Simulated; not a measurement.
# I_O (0) in a 54-atom cell of CaO (Fm-3m), part 2 of 2

Wanted: the geometry of I_O at charge 0 in CaO (Fm-3m), and the states that it brings. We take a cell of 54 host atoms with 1 O taken out and 1 I put in.

Plane-wave PAW DFT, r2SCAN; relaxation and single points of a defect supercell.

So far: Starting point; Relaxation, r2SCAN.

## Step 3: Single point on the relaxed structure

Level of this step: plane-wave PAW DFT, r2SCAN; single point of a neutral defect supercell on the structure relaxed with r2SCAN; PAW set soft_1.

The relaxed structure is kept and the sampling changed to a 2×2×2 shifted mesh. This run also reports how far each state near the gap is spread, and the spin density at the nuclei.

The sampling is now a 2×2×2 shifted mesh.

Contents of q0_M1.point/input.yaml:

```yaml
crystal:
  checkpoint: "../q0_M1.relax.run"
  host: checkpoint
basis:
  ecutwfc: 500
  xc_grid: 2
hamiltonian:
  xc: r2scan
  pseudopotentials: { kind: paw, paw: { folder: soft_1 } }
kpoints:
  mp_grid: { grid: [2, 2, 2], shift: [0.5, 0.5, 0.5] }
magnetization:
  spin_polarized: true
  initial_magnetization: 1
  spin_locking: { lock_magnetization: hard }
scf:
  occupations: { method: fermi_dirac, width: 0.01 }
  max_iter: 60
output:
  forces: true
  eigenvalues: true
  charged_corrections:
    epsilon: 3.85
    static_epsilon: 16.67
    defect_position: [0.5, 0.5, 0.5]
  eigenstates: { localisation: true }
  populations: true
  efg: {}
checkpoint:
  read: "../q0_M1.relax.run"
  write: "../q0_M1.point.run"
  compress: false
  write_wavefunctions: false
  write_every: 100000
```

Started as:

```sh
$ dft run input.yaml --threads 4 --pin off --max-ram 15073MiB --backend cpu --events-out ev --progress --plain --runs-dir out
```

Numbers of over 12 decimals in the logs are rounded to 6 here.

What it wrote:

```text
[...]
crystal.checkpoint: the structure is that of <dir>, a `relax` run, at its step 11: its result, under r2scan at a charge of 0 e; 54 atoms read, 0 with a starting moment; crystal.structure_sha256 for this input is
I: output.efg is read without spin–orbit coupling, which moves field gradients at and beside such atoms by some per cent and up to a factor of two; PAW files take it under magnetization.noncollinear and magnetization.spin_orbit
[...]
Crystal: 54 atoms, lattice volume = 744.345 Å³
Basis set: ecut = 500 eV, 18883 PW (Γ), exchange–correlation on 150×150×150 points (8 copies of the dense FFT grid, shifted against one another)
Bands: 276, of which v1, the nominal top of the filled ones, is band 222 counted from 1 (221 counted from 0)
Symmetry: 1 space group operations
[...]
k-points: 4 of 8 (time reversal used)
[...]
Stability of the state it starts from, as read at its close in the collinear treatment: not read, because the mixer in use, unlike msr1, does not test its closes by its own steps (another_mixer); its run was given moments
Starting moments: Σ|m| = 1 μB on 54 of 54 sites; this step starts from the density that it was given
[...]
SCF iter  10: F=-71592.993996 eV  HF=-71592.993996 eV  |F-HF|=2.59e-9  |Δ(HF+E_count)|=   7.92e-9  Δρ=6.13e-7 (↑5.98e-7 ↓6.13e-7)  dr2=4.26e-9  dr2_τ=2.05e-10  dr2_m=4.13e-11  M=1.000 μB ∫|m|=1.110 μB  ethr=5.02e-12  ⟨swp⟩=3.0  Hψ=4361  notcnv=0
SCF 1 converged in 10 iterations: F = -71592.993996 eV  dr2 = 4.26e-9
[...]
this state was not tested for a lower state beside it, because the mixer in use, unlike msr1, does not test its closes by its own steps (another_mixer; see scf.mixing.algorithm and scf.lower_state_search)
SCF converged after 10 iterations
Magnetization: 1.0000 μB (222.0000 up, 221.0000 down)
Absolute magnetization: 1.1126 μB (∫|ρ↑−ρ↓|, with the PAW one-centre terms)
[...]
Per-site moments (μB) at R_I (Å): [(0.00874043, 0.956155), (-0.000796114, 0.987480), (0.013837, 0.977151), [... 51 left out ...]
Free energy (F): -71592.993996 eV
[...]
Internal energy: -71592.991871 eV  (E = F + TS)
E sigma→0 (E₀):  -71592.992934 eV
Entropy (-TS):   -0.002126 eV (-0.039 meV/atom)
Fermi energy:    12.303138 (↑ 12.384534, ↓ 10.033676) eV
[...]
--- Forces (eV/Å), atoms counted from 1 ---
  atom   1  Ca     0.00128629    -0.00013731     0.00172205
  atom   2  O      0.00261230    -0.00144528     0.00108891
  [... 25 atoms left out ...]
  atom  28  I     -0.00167054    -0.00199597    -0.00271877
  atom  29  Ca    -0.06734602     0.02852122     0.04298870
  [... 2 atoms left out ...]
  atom  32  O      0.00172062    -0.01609997     0.01154106
  atom  33  Ca     0.02721838     0.05363714    -0.06677048
  [... 1 atom left out ...]
  atom  35  Ca    -0.05237533    -0.02676596     0.06393472
  [... 4 atoms left out ...]
  atom  40  O     -0.01198823     0.01274318    -0.00210648
  [... 4 atoms left out ...]
  atom  45  Ca     0.05182514    -0.06826342     0.02751778
  atom  46  O     -0.03366361     0.04847337    -0.01963439
  atom  47  Ca     0.06583152    -0.05240479    -0.02872605
  [... 3 atoms left out ...]
  atom  51  Ca    -0.02636324     0.06634894    -0.04375603
  [... 3 atoms left out ...]
  max |Σ_I F_I| component: 2.67e-2 eV/Å
--- PAW observables at the nuclei: V_zz in 10²¹ V/m², potentials from the cell's mean, atoms counted from 1 ---
  [... 54 lines on atoms farther from the defect left out ...]
  atom  28  I  V_zz =    -0.231154   η = 0.1248   by run symmetry: allowed
            electrostatic potential = -8889.627816 V   contact ρ = 1714793.689043 e/Å³   contact ρ_s (e/Å³): all electrons -0.397319, valence -0.389410
  atom  29  Ca V_zz =    -2.819524   η = 0.0441   by run symmetry: allowed
[...]
atom  32  O  V_zz =    +0.632650   η = 0.5191   by run symmetry: allowed
[...]
atom  33  Ca V_zz =    -2.823773   η = 0.0321   by run symmetry: allowed
[...]
atom  35  Ca V_zz =    -2.827693   η = 0.0344   by run symmetry: allowed
[...]
atom  40  O  V_zz =    +0.632362   η = 0.5256   by run symmetry: allowed
[...]
atom  45  Ca V_zz =    -2.823966   η = 0.0424   by run symmetry: allowed
[...]
atom  46  O  V_zz =    +0.687572   η = 0.3730   by run symmetry: allowed
[...]
atom  47  Ca V_zz =    -2.828981   η = 0.0432   by run symmetry: allowed
[...]
atom  51  Ca V_zz =    -2.821467   η = 0.0396   by run symmetry: allowed
[...]
--- Band table (eV; the first three rows and the last of 8) ---
[...]
[... further k-points left out ...]
--- Löwdin populations: 54 sites ---
  site symbol       q [e]    m [muB]
     0     Ca      8.3189     0.0006
     1      O      7.3631    -0.0017
  [... 25 atoms left out ...]
    27      I     17.5326    -0.0017
    28     Ca      8.3327     0.0010
  [... 2 atoms left out ...]
    31      O      7.3635    -0.0021
    32     Ca      8.3327     0.0011
  [... 1 atom left out ...]
    34     Ca      8.3327     0.0011
  [... 4 atoms left out ...]
    39      O      7.3635    -0.0021
  [... 4 atoms left out ...]
    44     Ca      8.3327     0.0011
    45      O      7.3622    -0.0016
    46     Ca      8.3327     0.0011
  [... 3 atoms left out ...]
    50     Ca      8.3327     0.0010
  [... 3 atoms left out ...]
  spilling = 0.020234 (of n_electrons = 443.000000)
```

Wall time 4.6 min (4 threads of Intel Xeon Platinum 8259CL at 2.50GHz (Skylake/Cascade Lake), shared host); peak memory 5.5 GiB; 16 min of CPU time.

In the SCF lines HF is the Harris–Foulkes energy and dr2 the Hartree energy of the density residual, in eV; the loop may stop once dr2 is under the threshold and the program's other checks hold. Hψ counts applications of the Hamiltonian.

Under r2SCAN at a 2×2×2 shifted mesh the largest force component on this structure is 0.08 eV/Å.

States next to the filling edge at the first k-point, on the run's own zero (eigenstates.tsv). The participation number counts the atoms that a state is spread over, of 54; bands count from 0.

```tsv
spin	band	energy (eV)	occupation	participation	largest share on	share
down	215	7.527	1.00	26.2	O2	0.06
down	216	7.545	1.00	25.8	O2	0.06
down	217	7.556	1.00	24.8	O24	0.06
down	218	7.683	1.00	27.3	O26	0.05
down	219	7.832	1.00	28.0	O40	0.05
down	220	7.833	1.00	27.8	O24	0.05
down	221	12.424	0.00	45.2	Ca33	0.03
down	222	12.447	0.00	45.5	Ca51	0.03
down	223	12.550	0.00	42.5	I28	0.04
down	224	12.870	0.00	43.6	Ca33	0.04
down	225	12.880	0.00	43.8	Ca51	0.04
up	216	7.544	1.00	25.7	O2	0.06
up	217	7.555	1.00	24.7	O24	0.06
up	218	7.681	1.00	27.4	O26	0.05
up	219	7.833	1.00	28.0	O40	0.05
up	220	7.834	1.00	27.8	O24	0.05
up	221	12.367	0.85	45.1	Ca33	0.03
up	222	12.402	0.15	45.4	Ca51	0.03
up	223	12.505	0.00	42.3	I28	0.05
up	224	12.814	0.00	43.6	Ca33	0.04
up	225	12.835	0.00	43.7	Ca51	0.04
up	226	13.123	0.00	43.6	Ca21	0.03
```

Valence electrons by atom (Löwdin), nearest atoms first, with the excess over far atoms of the same element, which can also hold differences between inequivalent host sites (the log counts sites from 0):

```tsv
atom	distance from the centre (Å)	electrons	excess
I28	0.00	17.533	-
Ca45	2.71	8.333	0.001
Ca47	2.71	8.333	0.001
Ca51	2.71	8.333	0.001
Ca29	2.71	8.333	0.001
Ca33	2.71	8.333	0.001
Ca35	2.71	8.333	0.001
O40	3.41	7.364	-0.004
```

The atoms' spheres hold 0.33 of the 1 μB, none over 0.02 μB.

Isotropic hyperfine couplings from the contact spin densities (Fermi contact term with core polarisation, no dipolar part), the largest:

```tsv
atom	isotope	distance from the centre (Å)	contact spin density (e/Å³)	A (MHz)
I28	127I	0.00	-0.397	-53.0
Ca33	43Ca	2.71	-0.0396	1.8
Ca35	43Ca	2.71	-0.0395	1.8
Ca47	43Ca	2.71	-0.0395	1.8
Ca45	43Ca	2.71	-0.0395	1.8
Ca51	43Ca	2.71	-0.0395	1.8
Ca29	43Ca	2.71	-0.0395	1.8
Ca31	43Ca	5.36	-0.0337	1.5
Ca11	43Ca	5.36	-0.0336	1.5
Ca39	43Ca	5.36	-0.0336	1.5
```

From the caveats of place-levels on the r2SCAN run of this state at a 2×2×2 shifted mesh, each cut to its opening words:

- charge 0 (1 μB): its alignment with the host at atomic sites is doubtful: the cell is too small to show whether the defect's potential has decayed: take a larger one
- charge 0 (1 μB): its moments are held at its close (magnetization.spin_locking), by a field of 0.073 eV a Bohr magneton, and its energy and levels are of the state that this [...]
- charge 0 (1 μB): flagged: stability check not made

## Step 4: Results

```yaml
charge: 0
total_moment: 1.00 μB, locked in the input
energy_gained_in_the_first_finished_relaxation_of_this_state_as_set_up: 7.78 eV, from the randomly displaced start
largest_displacement_from_the_ideal_sites: 0.31 Å
neighbours_of_i28: Ca 2.71, Ca 2.71, Ca 2.71, Ca 2.71, Ca 2.71, Ca 2.71 Å
move_of_i28_off_its_site: 0.00 Å
states_at_the_filling_edge: filled in part
```

What this shows: At charge 0 the cell relaxes by 7.78 eV from its start (a figure that depends in part on that start) in its first finished relaxation; after the last one (r2SCAN) atoms stand up to 0.31 Å from the ideal sites. place-levels (r2SCAN) holds charge 0 at 1 μB, and puts (+1/0) at 4.17 eV and (0/−1) at 4.24 eV (with band filling) above the valence top, with a gap of 4.20 eV. The energy fell by 7.785 eV from the randomly displaced start; against the sites as typed, Ca47 ends farthest off, by 0.31 Å, once the mean shift is taken out. Under r2SCAN at a 2×2×2 shifted mesh, some levels at the filling edge are filled in part, under a smearing of 0.01 eV. Under r2SCAN the spin or a carrier reads as spread out; as far as it is, those hyperfine couplings shrink as the cell grows and aren't those of a centre alone. Keep in mind: r2SCAN makes the gap too small and tends to spread out bound carriers; spin–orbit coupling, which can matter with heavy atoms, is left out.

[Logs are printed without paths, hosts, clocks, repeated set-up lines and the standing remarks that a program may print on its own settings, such as how far it seeks lower states.]

[Hosts, paths, dates, database ids (printed as entryN), source tags and the programs' standing remarks are cut or masked in the printed files.]

[A defect's name tells the site on which it was built; relaxed atoms can leave that site.]

[For some hosts the program warned that the k-mesh of the response run may be too coarse for force constants and the static dielectric constant; such warnings are not shown here.]
